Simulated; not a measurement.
## How fast states decay through ZnCdSe2

Wanted: the complex bands of ZnCdSe2 across its gap.

Main program and level: unnamed code; PBE DFT, plane waves, PAW files, in the first sound run; inputs show where later runs differ.

**1. The structure**

It takes space group P3m1 (No. 156, trigonal). Conventional cell: a = 4.225 Å, b = 4.225 Å, c = 6.925 Å, α = 90.00°, β = 90.00°, γ = 120.00°. Zn has 4 Se at 2.48 to 2.55 Å nearest. Nearest to Cd lie 4 Se at 2.64 to 2.69 Å. Se has 3 Zn at 2.55 Å and 1 Cd at 2.69 Å nearest. Nearest to Se lie 1 Zn at 2.48 Å and 3 Cd at 2.64 Å. Farther neighbours and most contacts between anions are not listed.

**2. The bulk crystal and its band edges**

The energy window and the wavevectors of the next steps follow from the band edges, so these are searched first, off the mesh as well.

Input file input.yaml:

```yaml
crystal:
  lattice:
    - [4.2249685155, 0.0, 0.0]
    - [-2.1124842577, 3.6589300646, 0.0]
    - [0.0, 0.0, 6.925334]
  atoms:
    - { symbol: Zn, position: [0.0, 0.0, 0.000126] }
    - { symbol: Cd, position: [0.6666666667, 0.3333333333, 0.497138] }
    - { symbol: Se, position: [0.6666666667, 0.3333333333, 0.10854] }
    - { symbol: Se, position: [0.0, 0.0, 0.642196] }
kpoints:
  mp_grid: { grid: [6, 6, 4] }
  band_path: { path: [VBM, CBM], npoints: 30 }
scf:
  occupations: { method: fixed }
hamiltonian:
  xc: pbe
output:
  eigenvalues: true
```

On the command line:

```bash
$ dft run input.yaml --threads 2 --pin off --max-ram 4096MiB --backend cpu --events-out ev --progress --plain --runs-dir out
```

Numbers of over 12 decimals in the logs are rounded to 6 here.

What it wrote:

```text
Engine: dft, aarch64-unknown-linux-gnu
Pseudopotentials: kind: paw
Pseudopotential: Zn, paw, valence charge 12, recommended cutoff 420 eV (normal), Zn.paw
Pseudopotential: Cd, paw, valence charge 20, recommended cutoff 420 eV (normal), Cd.paw
Pseudopotential: Se, paw, valence charge 16, recommended cutoff 420 eV (normal), Se.paw
Functional definition: PBE
  parameter kappa = 0.804
  parameter beta = 0.066725
  exchange = pbe_x(kappa = kappa, mu = beta*pi^2/3)
  correlation = pbe_c(beta = beta)
Crystal: 4 atoms, lattice volume = 107.058 Å³
Basis set: ecut = 420 eV, 2093 PW (Γ)
Bands: 39, of which v1, the nominal top of the filled ones, is band 32 counted from 1 (31 counted from 0)
Symmetry: 6 space group operations
Space group: P3m1 (ITA 156), of the structure as read, at distance tolerance 4.7e-5 Å
k-points: 24 of 144 (time reversal used)
Non-local potential: Zn, projectors of the file, l = 0: 2, l = 1: 2, l = 2: 3, l = 3: 1
Non-local potential: Cd, projectors of the file, l = 0: 3, l = 1: 2, l = 2: 2, l = 3: 1
Non-local potential: Se, projectors of the file, l = 0: 2, l = 1: 2, l = 2: 3, l = 3: 1
PAW form: soft (Blöchl's): semilocal exchange-correlation on the pseudo side does not see the compensation charge
PAW one-centre angular grid: Zn, 590 points (default); XC on 64 Gauss nodes
PAW one-centre angular grid: Cd, 590 points (default); XC on 64 Gauss nodes
PAW one-centre angular grid: Se, 590 points (default); XC on 64 Gauss nodes
Initial density: superposition of atomic densities (neutral atoms: chi_scale 0, normalization atom), corrected by the library's trained network
Initial wavefunctions: pseudopotential atomic-orbital guess
Functional: x = pbe(κ = 0.804, μ = 0.219515), c = pbe(β = 0.066725)
SCF iter   1: F=—  HF=-22514.214979 eV  |F-HF|=—  |Δ(HF+E_count)|=         —  Δρ=8.38e-4  dr2=1.53e-3  ethr=1.77e-3  ⟨swp⟩=5.0  Hψ=2964  notcnv=0  defer=118
preconditioner: auto → Resta (q_TF=auto, 2.504 Å⁻¹)  ε∞=4.6  [insulator: Δε(μ)=0.637 eV  Ē_g=11.418 eV  n_scr=34 (ndim 8)  ℏωp=21.5 eV  f_vac=0.175  ε∞_Penn≈4.6]
SCF iter   2: F=—  HF=-22514.215865 eV  |F-HF|=—  |Δ(HF+E_count)|=   8.87e-4  Δρ=5.01e-4  dr2=4.53e-4  ethr=2.39e-6  ⟨swp⟩=2.0  Hψ=1636  notcnv=0  defer=120
SCF iter   3: F=—  HF=-22514.215935 eV  |F-HF|=—  |Δ(HF+E_count)|=   6.95e-5  Δρ=3.08e-4  dr2=7.53e-5  ethr=7.07e-7  ⟨swp⟩=2.0  Hψ=1365  notcnv=0  defer=120
SCF iter   4: F=—  HF=-22514.215920 eV  |F-HF|=—  |Δ(HF+E_count)|=   1.44e-5  Δρ=1.21e-4  dr2=1.89e-5  ethr=1.18e-7  ⟨swp⟩=2.0  Hψ=1150  notcnv=0  defer=70
SCF iter   5: F=—  HF=-22514.215928 eV  |F-HF|=—  |Δ(HF+E_count)|=   7.41e-6  Δρ=5.79e-5  dr2=6.24e-6  ethr=2.96e-8  ⟨swp⟩=2.0  Hψ=1128  notcnv=0  defer=82
SCF iter   6: F=—  HF=-22514.215934 eV  |F-HF|=—  |Δ(HF+E_count)|=   6.73e-6  Δρ=2.74e-5  dr2=9.75e-7  ethr=9.75e-9  ⟨swp⟩=2.0  Hψ=1311  notcnv=0  defer=111
SCF iter   7: F=-22514.215935 eV  HF=-22514.215935 eV  |F-HF|=1.49e-7  |Δ(HF+E_count)|=   8.54e-7  Δρ=7.70e-6  dr2=8.40e-8  ethr=1.56e-10  ⟨swp⟩=6.8  Hψ=4192  notcnv=0
SCF 1 converged in 7 iterations: F = -22514.215935 eV  dr2 = 8.40e-8
  greatest PAW one-centre occupation: 1.000 electrons in one spin orbital (limit 2), on the Cd atom at site 1 (counted from 0), in its partial waves of l = 0
NSCF: frozen V_eff on 34 k-points
NSCF: frozen V_eff on 34 k-points
[...]
SCF converged after 7 iterations
Free energy (F): -22514.215935 eV
Harris-Foulkes:  -22514.215935 eV  (|F-HF|=1.49e-7)
Internal energy: -22514.215935 eV  (E = F + TS)
E sigma→0 (E₀):  -22514.215935 eV
Fermi energy:    6.538979 eV
--- Per-component energies (eV) ---
  E_band       = -1307.564780
  E_kinetic    = 871.760982
  E_local      = -11025.812764  (includes V_loc(G=0)·N_el)
  E_nonlocal   = -542.898195
  E_hartree    = 5179.737312
  E_xc         = -521.197927
  E_vxc        = -468.408696  (∫ρ·V_xc dr)
  E_paw        = -9735.309335  (= ΣΔE_a)
  E_vpaw       = -501.690958  (= ΣTr[D̂ρ^β])
  E_aug_tail   = -0.001543  (compensation charges beyond the density's cutoff)
  E_ewald      = -6740.494466
  E_smearing   = -0.000000  (= −TS)
  E_closure    = -0.000000  (closes the sum)
  Σ components = -22514.215935   (vs F -22514.215935, Δ=0.00e0)
--- Band table (eV; the first three rows and the last of 24) ---
  k-point 0: bands = [... 28 lower, 5.6633, 6.3693, 6.5390, 6.5390, 7.1943, 8.7445, 12.2102, 12.2102, ... 3 higher]
  k-point 1: bands = [... 28 lower, 5.7492, 5.7492, 6.4337, 6.4337, 8.1557, 8.9400, 12.0219, 12.2918, ... 3 higher]
  k-point 2: bands = [... 28 lower, 5.8736, 5.8736, 6.2899, 6.2899, 8.5592, 9.3017, 11.7765, 12.4313, ... 3 higher]
  k-point 23: bands = [... 28 lower, 3.8357, 4.2229, 5.2796, 5.4677, 10.0489, 10.2756, 12.1111, 12.4807, ... 3 higher]
```

Wall time 44 s (2 threads of Arm Neoverse N1, shared host); peak memory 0.38 GiB.

In the SCF lines HF is the Harris–Foulkes energy and dr2 the Hartree energy of the density residual, in eV; the loop may stop once dr2 is under the threshold and the program's other checks hold. Hψ counts applications of the Hamiltonian.

Numbers from this step:

* free energy: -22514.2159 eV
* Fermi energy: 6.539 eV
* gap on the k-mesh: 0.6553 eV
* gap on path: 0.6553 eV, by band count; negative where bands overlap
* direct gap on path: 0.6553 eV
* edge places on path: 0, 0 1/A along the path

Levels at VBM (eV): -7.83, -7.83, -7.62, -7.52, -7.52, -6.34, -6.34, -6.14, -6.11, -6.11, -4.56, -0.88, -0.88, -0.17, 0.00, 0.00, 0.66, 2.21, 5.67, 5.67, 5.94, 7.09, 7.09.

The searched edges give 0.655 eV, as on the mesh.

**3. Complex bands, plane (100), k-mesh 6×4×6**

This step: PBE DFT, plane waves, PAW files; complex bands by layer matching along the plane's normal.

The same crystal is laid in a cell whose first two vectors span the (100) plane (indices of the standard conventional cell, whose axes can be ordered otherwise than in the bulk input). At fixed energy and wavevector in the plane the solver finds all kz, real and complex. A few wavevectors are listed, (0, 0) and (0.5, 0) in units of the plane's reciprocal vectors; the slowest state needn't be among them.

Input file input.yaml:

```yaml
crystal:
  lattice:
    - [4.2249685155, 0.0, 0.0]
    - [0.0, 6.925334, 0.0]
    - [2.1124842577, 0.0, 3.6589300646]
  atoms:
    - { symbol: Zn, position: [0.0, 0.999874, 0.0] }
    - { symbol: Cd, position: [0.6666666667, 0.502862, 0.6666666667] }
    - { symbol: Se, position: [0.6666666667, 0.89146, 0.6666666667] }
    - { symbol: Se, position: [0.0, 0.357804, 0.0] }
kpoints:
  mp_grid: { grid: [6, 4, 6] }
scf:
  occupations: { method: fixed }
hamiltonian:
  xc: pbe
output:
  eigenvalues: true
  transmission:
    leads: [[0, 0]]
    kpoints: [[0.0, 0.0], [0.5, 0.0]]
    e_range: [-1.0, 1.66]
    de: 0.05
```

What it wrote:

```text
[...]
Crystal: 4 atoms, lattice volume = 107.058 Å³
Basis set: ecut = 420 eV, 2093 PW (Γ)
Bands: 39, of which v1, the nominal top of the filled ones, is band 32 counted from 1 (31 counted from 0)
Symmetry: 6 space group operations
[...]
k-points: 24 of 144 (time reversal used)
[...]
SCF iter   1: F=—  HF=-22514.215005 eV  |F-HF|=—  |Δ(HF+E_count)|=         —  Δρ=8.39e-4  dr2=1.53e-3  ethr=1.77e-3  ⟨swp⟩=5.0  Hψ=2964  notcnv=0  defer=118
[...]
SCF iter   7: F=-22514.215935 eV  HF=-22514.215935 eV  |F-HF|=1.48e-7  |Δ(HF+E_count)|=   8.43e-7  Δρ=7.78e-6  dr2=8.43e-8  ethr=1.56e-10  ⟨swp⟩=6.5  Hψ=4191  notcnv=0
SCF 1 converged in 7 iterations: F = -22514.215935 eV  dr2 = 8.43e-8
[...]
transmission: 5 of 10 steps passed
transmission: 10 of 10 steps passed
SCF converged after 7 iterations
Free energy (F): -22514.215935 eV
[...]
Internal energy: -22514.215935 eV  (E = F + TS)
E sigma→0 (E₀):  -22514.215935 eV
Fermi energy:    6.538979 eV
[...]
--- Band table (eV; the first three rows and the last of 24) ---
  k-point 0: bands = [... 28 lower, 5.6633, 6.3693, 6.5390, 6.5390, 7.1943, 8.7445, 12.2102, 12.2102, ... 3 higher]
  k-point 1: bands = [... 28 lower, 5.1410, 5.3527, 6.2227, 6.3534, 8.5370, 9.6538, 11.6895, 12.6173, ... 3 higher]
  k-point 2: bands = [... 28 lower, 3.8242, 4.8363, 5.6127, 5.9862, 9.4335, 9.9188, 11.5653, 12.4944, ... 3 higher]
  k-point 23: bands = [... 28 lower, 3.8357, 4.2229, 5.2796, 5.4677, 10.0489, 10.2756, 12.1111, 12.4807, ... 3 higher]
--- Transmission ---
  basis      : 261 plane waves across, 5 finite elements along
  points     : 2, as listed
  energies   : 54 from -1.000000 to 1.650000 eV about the Fermi level, 0.050000 eV apart; the leads are filled to 0.327646 eV, and channels, transmission and decay are at 0.350000 eV
  crystal 0  : Cd1Se2Zn1, at the sites [0, 0], period 3.6589 Å: whole cells are its period
    offset         : up to 0.0000 Å between an atom of the period and one for which it stands
    channels       : 0.000000e0 a spin
    conductance    : none, the energies end too early or step too widely for 300 K: set another output.transmission.e_range or a lower de, or, where they end at an eighth of basis.ecutwfc, a higher one
    slowest decay  : 0.0541 /Å at (0.0000, 0.0000)
```

The job ended after 92 s (2 threads; peak memory 0.81 GiB; 2.6 min of CPU time).

Numbers from this step:

| Item | Value |
| --- | --- |
| level to which the leads are filled | 0.3276 eV from the Fermi level |
| decay constant at the filling level, zone centre | 0.05406 Å⁻¹ |
| decay constant at the filling level, slowest listed point | 0.0541 Å⁻¹ |

K parallel (0, 0); values up to 1.5 1/Å, a degenerate pair printed once or twice; energies at which all values exceed this have no row. Im kz of the slowest decaying states against energy, zero at the highest filled level on the SCF mesh:

```csv
energy (eV),decay 1 (Å⁻¹),decay 2 (Å⁻¹),decay 3 (Å⁻¹),decay 4 (Å⁻¹)
-1.000,0.327,1.08,1.09,1.27
-0.800,0.0563,0.127,0.174,1.06
-0.600,0.101,0.230,1.04,1.06
-0.400,0.121,0.286,1.02,1.04
-0.200,0.101,0.323,0.994,1.02
0.000,0.00115,0.00534,0.193,0.345
0.200,0.0501,0.228,0.299,0.311
0.400,0.0528,0.209,0.371,0.457
0.600,0.0300,0.206,0.408,0.606
0.800,0.203,0.436,0.761,0.871
1.000,0.198,0.457,0.749,0.846
1.200,0.189,0.474,0.740,0.819
1.400,0.178,0.486,0.730,0.792
1.600,0.161,0.496,0.719,0.764
```

K parallel (0, 0). Table of Re kz of states that move upwards by energy, zero at the highest filled level on the SCF mesh:

```csv
energy (eV),channel 1 (Å⁻¹),channel 2 (Å⁻¹),channel 3 (Å⁻¹),channel 4 (Å⁻¹)
-1.00,-0.601,-0.216,-0.171,-0.0761
-0.85,-0.543,-0.189,-,-
-0.75,-0.503,-0.171,-,-
-0.60,-0.617,-0.439,-0.144,-
-0.45,-0.488,-0.367,-0.117,-
-0.35,-0.413,-0.309,-0.0980,-
-0.20,-0.298,-0.176,-0.0656,-
-0.05,-0.144,-0.0315,-,-
0.00,-,-,-,-
0.05,-,-,-,-
0.20,-,-,-,-
0.30,-,-,-,-
0.45,-,-,-,-
0.60,-,-,-,-
0.70,0.0292,-,-,-
0.85,0.0671,-,-,-
1.00,0.0971,-,-,-
1.10,0.116,-,-,-
1.25,0.143,-,-,-
1.40,0.171,-,-,-
1.50,0.189,-,-,-
1.65,0.217,-,-,-
```

K parallel (0.5, 0); values up to 1.5 1/Å, a degenerate pair printed once or twice; energies at which all values exceed this have no row. Im kz of the slowest decaying states against energy, zero at the highest filled level on the SCF mesh:

```csv
energy (eV),decay 1 (Å⁻¹),decay 2 (Å⁻¹),decay 3 (Å⁻¹),decay 4 (Å⁻¹)
-1.000,0.268,0.361,1.37,1.44
-0.800,0.283,0.416,1.35,1.43
-0.600,0.117,0.295,0.452,1.34
-0.400,0.177,0.303,0.479,1.32
-0.200,0.213,0.309,0.498,1.31
0.000,0.237,0.312,0.512,1.29
0.200,0.255,0.313,0.523,1.27
0.400,0.267,0.313,0.531,1.25
0.600,0.275,0.311,0.535,1.24
0.800,0.280,0.308,0.538,1.22
1.000,0.280,0.304,0.539,1.20
1.200,0.277,0.300,0.537,1.18
1.400,0.270,0.295,0.534,1.15
1.600,0.259,0.289,0.530,1.13
```

At the listed wavevectors the last open channel is at -0.05 eV and the next at +0.70 eV on the grid. At +0.35 eV, the grid energy nearest the filling level (the middle of the gap on the SCF mesh), the slowest state at the listed wavevectors decays with κ = 0.0541 Å⁻¹, its amplitude falling by e over 18 Å. Through 1 nm of this crystal that state's transmission falls by exp(−2 × 0.0541 Å⁻¹ × 10 Å) = 0.34.

**4. Decay over the two-dimensional zone, plane (100), k-mesh 6×4×6**

The listed points could miss the slowest state, so one energy near mid-gap is solved on a mesh of 14×8.

input.yaml: that of step 3 with these lines changed.

```diff
@@ -18,6 +18,2 @@
   eigenvalues: true
-  transmission:
-    leads: [[0, 0]]
-    kpoints: [[0.0, 0.0], [0.5, 0.0]]
-    e_range: [-1.0, 1.66]
-    de: 0.05
+  transmission: { leads: [[0, 0]], kmesh: [14, 8], e_range: [0.33, 0.34], de: 0.05 }
```

What it wrote:

```text
[...]
Crystal: 4 atoms, lattice volume = 107.058 Å³
Basis set: ecut = 420 eV, 2093 PW (Γ)
Bands: 39, of which v1, the nominal top of the filled ones, is band 32 counted from 1 (31 counted from 0)
Symmetry: 6 space group operations
[...]
k-points: 24 of 144 (time reversal used)
[...]
SCF iter   1: F=—  HF=-22514.215005 eV  |F-HF|=—  |Δ(HF+E_count)|=         —  Δρ=8.39e-4  dr2=1.53e-3  ethr=1.77e-3  ⟨swp⟩=5.0  Hψ=2964  notcnv=0  defer=118
[...]
SCF iter   7: F=-22514.215935 eV  HF=-22514.215935 eV  |F-HF|=1.48e-7  |Δ(HF+E_count)|=   8.43e-7  Δρ=7.78e-6  dr2=8.43e-8  ethr=1.56e-10  ⟨swp⟩=6.5  Hψ=4191  notcnv=0
SCF 1 converged in 7 iterations: F = -22514.215935 eV  dr2 = 8.43e-8
[...]
transmission: 20 of 200 steps passed
transmission: 40 of 200 steps passed
[...]
transmission: 200 of 200 steps passed
SCF converged after 7 iterations
Free energy (F): -22514.215935 eV
[...]
Internal energy: -22514.215935 eV  (E = F + TS)
E sigma→0 (E₀):  -22514.215935 eV
Fermi energy:    6.538979 eV
[...]
--- Band table (eV; the first three rows and the last of 24) ---
  k-point 0: bands = [... 28 lower, 5.6633, 6.3693, 6.5390, 6.5390, 7.1943, 8.7445, 12.2102, 12.2102, ... 3 higher]
  k-point 1: bands = [... 28 lower, 5.1410, 5.3527, 6.2227, 6.3534, 8.5370, 9.6538, 11.6895, 12.6173, ... 3 higher]
  k-point 2: bands = [... 28 lower, 3.8242, 4.8363, 5.6127, 5.9862, 9.4335, 9.9188, 11.5653, 12.4944, ... 3 higher]
  k-point 23: bands = [... 28 lower, 3.8357, 4.2229, 5.2796, 5.4677, 10.0489, 10.2756, 12.1111, 12.4807, ... 3 higher]
--- Transmission ---
  basis      : 261 plane waves across, 5 finite elements along
  points     : 40, standing for a mesh of 14 x 8
  energies   : 1 from 0.330000 to 0.330000 eV about the Fermi level; the leads are filled to 0.327646 eV, and channels, transmission and decay are at 0.330000 eV
  crystal 0  : Cd1Se2Zn1, at the sites [0, 0], period 3.6589 Å: whole cells are its period
[...]
channels       : 0.000000e0 a spin
    conductance    : none, crystal 0 has no channel at the energies, or these end too early or step too widely for 300 K: set another output.transmission.e_range or a lower de, or, where they end at an eighth of basis.ecutwfc, a higher one
    slowest decay  : 0.0542 /Å at (0.0000, 0.0000)
```

It took 2.6 min on 2 threads; peak memory 0.81 GiB; 4.4 min of CPU time.

This step gave:

```
least decay constant on the mesh : 0.0542 Å⁻¹
```

Slowest decay constant (1/Å; 0 where a channel is open) over k1 and k2. At 0.3300 eV from the Fermi level.

Ten even steps from '0' (0.054) to '9' (0.299):
```
99999854589999
88888753578888
88887641467888
88887620267888
88887641467888
88888753578888
99999854589999
99999864689999
```
Columns: k1 (b1) from -0.5 to 0.429; rows upwards: k2 (b2) from -0.5 to 0.375.

The least value on the mesh is 0.0542 Å⁻¹ at +0.33 eV. At that energy the listed points give about 0.0541 Å⁻¹ by interpolation, so the mesh holds no clearly slower state.

[end of part 1 of 2]

[Logs are printed without paths, hosts, clocks, repeated set-up lines and the standing remarks that a program may print on its own settings, such as how far it seeks lower states.]

[Hosts, paths, dates, database ids (printed as entryN), source tags and the programs' standing remarks are cut or masked in the printed files.]
